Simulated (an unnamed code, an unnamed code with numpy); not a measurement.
# BAs under uniaxial strain along [110], part 3 of 3

How do the gap, the valleys and the masses of BAs change under stress along [110]? The cell was relaxed beforehand at this level; its volume lies 0.3 % over that of the starting entry.

unnamed code; DFT r2SCAN, spin-orbit coupling, plane waves, PAW; PAW set soft_1.

So far, gap (eV): step 4 (band edges, strain +0 %) 1.31; step 10 (strain -0.01) 1.22; step 12 (strain 0.01) 1.21; step 14 (strain -0.015) 1.17; step 16 (strain 0.015) 1.15.

## (18) Band edges, strain -2 %

input.yaml reads:

```yaml
crystal:
  lattice:
    - [-0.0243220828, 2.3677116806, 2.4020820491]
    - [2.3677116806, -0.0243220828, 2.4020820491]
    - [2.3433895978, 2.3433895978, 0.0]
  atoms:
    - { symbol: B, position: [0.0008672343, 0.0008672343, -0.0008672343] }
    - { symbol: As, position: [0.7491327657, 0.7491327657, 0.7508672343] }
kpoints:
  mp_grid: { grid: [8, 8, 8] }
hamiltonian:
  xc: r2scan
  pseudopotentials: { kind: paw_fr, paw: { folder: soft_1 } }
scf:
  occupations: { method: gaussian, width: 0.01 }
  n_extra_bands: 16
output:
  eigenvalues: true
  eigenstates:
    kpoints:
      - [0.000884324, 0.397822683, 0.398707007]
      - [0.000853356, 0.400837347, 0.401690703]
      - [0.003898988, 0.397791715, 0.401690703]
      - [0.00394275, 0.400881109, 0.398707007]
      - [0.002994116, 0.399932475, 0.402926591]
      - [-0.001269263, 0.39997627, 0.398707007]
      - [0.00302506, 0.402117006, 0.400816799]
      - [-0.001300207, 0.397791739, 0.400816799]
      [... 151 more points cut here ...]
magnetization:
  noncollinear: true
  spin_orbit: true
checkpoint:
  read: start.run
  write: ck
  compress: false
  write_wavefunctions: false
  write_every: 100000
```

Command:

```
dft run input.yaml --threads 4 --pin off --max-ram 9216MiB --backend cpu --events-out ev --progress --plain --runs-dir out
```

Numbers of over 12 decimals in the logs are rounded to 6 here.

What it wrote:

```text
[...]
Crystal: 2 atoms, lattice volume = 26.930 Å³
Basis set: ecut = 500 eV, 693 PW (Γ), exchange–correlation on 100×100×100 points (64 copies of the dense FFT grid, shifted against one another)
Bands: 34, of which v1, the nominal top of the filled ones, is band 18 counted from 1 (17 counted from 0)
Symmetry: 4 space group operations + 4 with time reversal
[...]
k-point 0: bands = [... 14 lower, 10.8009, 10.8009, 10.9724, 10.9724, 14.0216, 14.0216, 14.2841, 14.2841, ... 12 higher]
  k-point 1: bands = [... 14 lower, 10.2078, 10.2211, 10.3490, 10.3506, 14.4089, 14.4300, 14.7019, 14.7147, ... 12 higher]
  k-point 2: bands = [... 14 lower, 9.4187, 9.4224, 9.5752, 9.5768, 14.0903, 14.0917, 15.6177, 15.6230, ... 12 higher]
  k-point 94: bands = [... 14 lower, 6.3547, 6.3547, 6.7137, 6.7137, 12.3286, 12.3286, 12.8101, 12.8101, ... 12 higher]
[key lines of the parts left out:]
SCF converged after 2 iterations
Magnetization: |M| = 0.0000 μB,  M = (+0.0000, +0.0000, +0.0000) μB
Free energy (F): -5018.332121 eV
Fermi energy:    11.539123 eV
```

It took 37 s on 4 threads of Intel Xeon at 2.50GHz (Skylake/Cascade Lake), shared host; peak memory 0.64 GiB; 2 min of CPU time.

Principal masses from central differences at 0.008 and 0.03 1/Å; none where several bands meet, where no mass tensor could be fitted or where the gap at the point is too small for a parabola. Band extrema:

```tsv
band	point	k1	k2	k3	valleys in the zone	degeneracy	E - E_VBM (eV)	direct gap there (eV)	m1 (m_e)	m2 (m_e)	m3 (m_e)	DOS mass of one valley (m_e)	conductivity mass (m_e)	non-parabolicity (1/eV)
conduction	Γ-X	9.00e-4	0.3978	0.3987	4	2	1.121	5.375	0.207	0.21	1.06	0.358	0.285	-
conduction	Γ-X	0.41	0.41	0	2	2	1.278	5.346	0.163	0.302	1.35	0.404	0.294	-
valence	Γ	0	0	0	1	2	0	3.049	0.126	0.22	0.808	0.282	0.219	-
```

The gap is 1.121 eV, -186 meV against the first member of the series.

## (19) Cell, strain +2 %

The cell differs from the one that the last finished run ended in (a 3.373 → 3.391 Å, b 3.373 → 3.391 Å, c 3.314 → 3.449 Å, α 60.6 → 59.4°, β 60.6 → 59.4°, γ 60.2 → 59.8°).

input.yaml, the sections that differ from step 18:

```yaml
crystal:
  lattice:
    - [0.0243220828, 2.41471607, 2.3803457015]
    - [2.41471607, 0.0243220828, 2.3803457015]
    - [2.4390381528, 2.4390381528, 0.0]
  atoms:
    - { symbol: B, position: [0.0, 0.0, 0.0] }
    - { symbol: As, position: [0.75, 0.75, 0.75] }
scf:
  occupations: { method: gaussian, width: 0.02 }
output:
  forces: true
  stress: true
  eigenvalues: true
relax:
  adjacent_minimum: "off"
  f_tol: 0.001
  max_steps: 60
# kpoints, hamiltonian, magnetization: as in step 18
# checkpoint: removed
```

What it wrote:

```text
[...]
Crystal: 2 atoms, lattice volume = 27.756 Å³
Basis set: ecut = 500 eV, 713 PW (Γ), exchange–correlation on 100×100×108 points (64 copies of the dense FFT grid, shifted against one another)
Bands: 26, of which v1, the nominal top of the filled ones, is band 18 counted from 1 (17 counted from 0)
[...]
k-point 94: bands = [... 14 lower, 5.8408, 5.8408, 6.1690, 6.1690, 11.6667, 11.6667, 12.1023, 12.1023, ... 4 higher]
--- Relaxed structure (4 steps of the walk, 4 accepted, 0 SCFs on fresh bases) ---
  F+E_penalty+E_count = -5018.33310310 eV   max|allowed force component| = 1.159e-4 eV/Å
  atoms:
    - { symbol: B, position: [-0.000777346, -0.000777346, 0.000777346] }
    - { symbol: As, position: [0.750777, 0.750777, 0.749223] }
[key lines of the parts left out:]
SCF converged after 2 iterations
Magnetization: |M| = 0.0000 μB,  M = (+0.0000, +0.0000, +0.0000) μB
Free energy (F): -5018.333103 eV
Fermi energy:    11.018033 eV
P = ⅓ Tr σ = -2.0068 GPa (-20.068 kbar)
```

Run time: 88 s. Hardware: 4 threads; peak memory 0.65 GiB.

With a free strain of -0.03 % and -0.46 %, built into this cell, the stress on the free axes is gone.

## (20) Band edges, strain +2 %

input.yaml reads:

```yaml
crystal:
  lattice:
    - [0.0243220828, 2.41471607, 2.3803457015]
    - [2.41471607, 0.0243220828, 2.3803457015]
    - [2.4390381528, 2.4390381528, 0.0]
  atoms:
    - { symbol: B, position: [-0.0007773463, -0.0007773463, 0.0007773463] }
    - { symbol: As, position: [0.7507773463, 0.7507773463, 0.7492226537] }
kpoints:
  mp_grid: { grid: [8, 8, 8] }
hamiltonian:
  xc: r2scan
  pseudopotentials: { kind: paw_fr, paw: { folder: soft_1 } }
scf:
  occupations: { method: gaussian, width: 0.01 }
  n_extra_bands: 16
output:
  eigenvalues: true
  eigenstates:
    kpoints:
      - [-0.000886494, 0.396903387, 0.396016893]
      - [-0.000855526, 0.399977899, 0.399122373]
      - [0.002188018, 0.396934355, 0.399122373]
      - [0.002144256, 0.399934138, 0.396016893]
      - [0.001309412, 0.399099293, 0.400408705]
      - [-0.003038605, 0.399055498, 0.396016893]
      - [0.001278467, 0.40122046, 0.398212799]
      - [-0.003007661, 0.396934332, 0.398212799]
      [... 151 more points cut here ...]
magnetization:
  noncollinear: true
  spin_orbit: true
checkpoint:
  read: start.run
  write: ck
  compress: false
  write_wavefunctions: false
  write_every: 100000
```

What it wrote:

```text
[...]
Crystal: 2 atoms, lattice volume = 27.756 Å³
Basis set: ecut = 500 eV, 713 PW (Γ), exchange–correlation on 100×100×108 points (64 copies of the dense FFT grid, shifted against one another)
Bands: 34, of which v1, the nominal top of the filled ones, is band 18 counted from 1 (17 counted from 0)
Symmetry: 4 space group operations + 4 with time reversal
[...]
k-point 0: bands = [... 14 lower, 10.3622, 10.3622, 10.4616, 10.4616, 13.5475, 13.5475, 13.6966, 13.6966, ... 12 higher]
  k-point 1: bands = [... 14 lower, 9.8333, 9.8420, 9.9764, 9.9773, 13.9502, 13.9840, 14.2184, 14.2712, ... 12 higher]
  k-point 2: bands = [... 14 lower, 9.1001, 9.1018, 9.2596, 9.2608, 13.6999, 13.7018, 15.1119, 15.1234, ... 12 higher]
  k-point 94: bands = [... 14 lower, 5.8408, 5.8408, 6.1690, 6.1690, 11.6667, 11.6667, 12.1023, 12.1023, ... 12 higher]
[key lines of the parts left out:]
SCF converged after 2 iterations
Magnetization: |M| = 0.0000 μB,  M = (+0.0000, +0.0000, +0.0000) μB
Free energy (F): -5018.333103 eV
Fermi energy:    11.018126 eV
```

Run time: 40 s. Hardware: 4 threads; peak memory 0.65 GiB; 2.2 min of CPU time.

Principal masses from central differences at 0.008 and 0.03 1/Å; none where several bands meet, where no mass tensor could be fitted or where the gap at the point is too small for a parabola. Band extrema:

```tsv
band	point	k1	k2	k3	valleys in the zone	degeneracy	E - E_VBM (eV)	direct gap there (eV)	m1 (m_e)	m2 (m_e)	m3 (m_e)	DOS mass of one valley (m_e)	conductivity mass (m_e)	non-parabolicity (1/eV)
conduction	Γ-X	-9.00e-4	0.3969	0.396	4	2	1.321	5.318	0.208	0.21	1.07	0.361	0.286	-
conduction	Γ-X	0.4046	0.4046	0	2	2	1.094	5.172	0.173	0.279	1.21	0.389	0.295	-
valence	Γ	0	0	0	1	2	0	3.086	0.194	0.211	0.238	0.214	0.213	-
```

The gap is 1.094 eV, -213 meV against the first member of the series.

## (21) The series

This step: DFT r2SCAN, spin-orbit coupling, plane waves, PAW; PAW set soft_1 (unnamed code with numpy post-processing).

Strain along 110 imposed, the two axes across it free; first free axis [1-10], second 001. Series, by row:

```tsv
imposed strain	strain of the first free axis	strain of the second free axis	pressure (GPa)	volume (Å³/atom)	gap (eV)	VBM	CBM	electron conductivity mass (m_e)	hole conductivity mass (m_e)	next valence level below the top (eV)	next conduction valley above the bottom (eV)
-0.02	3.40e-4	0.00455	2.27	13.46	1.121	Γ	Γ-X (0,0.4,0.4)	0.285	0.219	0.1715	0.1569
-0.015	2.60e-4	0.00341	1.68	13.52	1.173	Γ	Γ-X (0,0.4,0.4)	0.285	0.218	0.1223	0.1266
-0.01	1.70e-4	0.00227	1.1	13.57	1.222	Γ	Γ-X (0,0.4,0.4)	0.285	0.217	0.0769	0.0897
-0.005	9.00e-5	0.00114	0.54	13.62	1.267	Γ	Γ-X (0,0.4,0.4)	0.285	-	0.036	0.0472
0	0	0	0	13.67	1.306	Γ	Γ-X (0,0.4,0.4)	0.285	0.29	-	-
0.005	-9.00e-5	-0.00114	-0.52	13.72	1.258	Γ	Γ-X (0.4,0.4,0)	0.286	-	0.031	0.0515
0.01	-1.70e-4	-0.00227	-1.03	13.78	1.207	Γ	Γ-X (0.4,0.4,0)	0.288	0.216	0.0573	0.1067
0.015	-2.60e-4	-0.00341	-1.53	13.83	1.152	Γ	Γ-X (0.4,0.4,0)	0.291	0.215	0.0798	0.1655
0.02	-3.40e-4	-0.00455	-2.01	13.88	1.094	Γ	Γ-X (0.4,0.4,0)	0.295	0.213	0.0995	0.2274
```

## (22) What came out

| Quantity | Value |
| --- | --- |
| strain -2 % | gap 1.121 eV, electron conductivity mass 0.285 mₑ |
| strain -1.5 % | gap 1.173 eV, electron conductivity mass 0.285 mₑ |
| strain -1 % | gap 1.222 eV, electron conductivity mass 0.285 mₑ |
| strain -0.5 % | gap 1.267 eV, electron conductivity mass 0.285 mₑ |
| strain +0 % | gap 1.306 eV, electron conductivity mass 0.285 mₑ |
| strain +0.5 % | gap 1.258 eV, electron conductivity mass 0.286 mₑ |
| strain +1 % | gap 1.207 eV, electron conductivity mass 0.288 mₑ |
| strain +1.5 % | gap 1.152 eV, electron conductivity mass 0.291 mₑ |
| strain +2 % | gap 1.094 eV, electron conductivity mass 0.295 mₑ |

In words: Under compression the gap changes by -93 meV for each per cent of compression (line through 5 points, worst residual 5 meV). Under tension the gap changes by -106 meV for each per cent of tension (line through 5 points, worst residual 3 meV). At small strain [1-10] responds with -0.02 times the imposed strain, and [001] with -0.23 times. The strain splits the valence top: the next level lies 77 meV below it at -1 % and 57 meV below it at +1 %. The structure type is kept, and no dislocations or phase changes relieve the strain. Valleys keep the names that they have in the unstrained crystal. The electron mass in the table averages three directions; which valleys are lowest decides the masses in and across the plane. Masses in the series are curvatures where the edge is a single band and thermal averages where it is degenerate or crowded, so they are not all alike in kind. Semilocal functionals usually give gaps that are too small, and light masses that are too light along with them. Principal masses come from a fit over all directions and scatter against single directions by up to about 15 % where the bands are not parabolic. The PAW files were made for PBE, whichever functional acts on the valence electrons.

[Launcher and loader lines and one remark on files are left out of these logs.]

[Logs are printed without paths, hosts, clocks, repeated set-up lines and the standing remarks that a program may print on its own settings, such as how far it seeks lower states.]

[Hosts, paths, dates, database ids (printed as entryN), source tags and the programs' standing remarks are cut or masked in the printed files.]
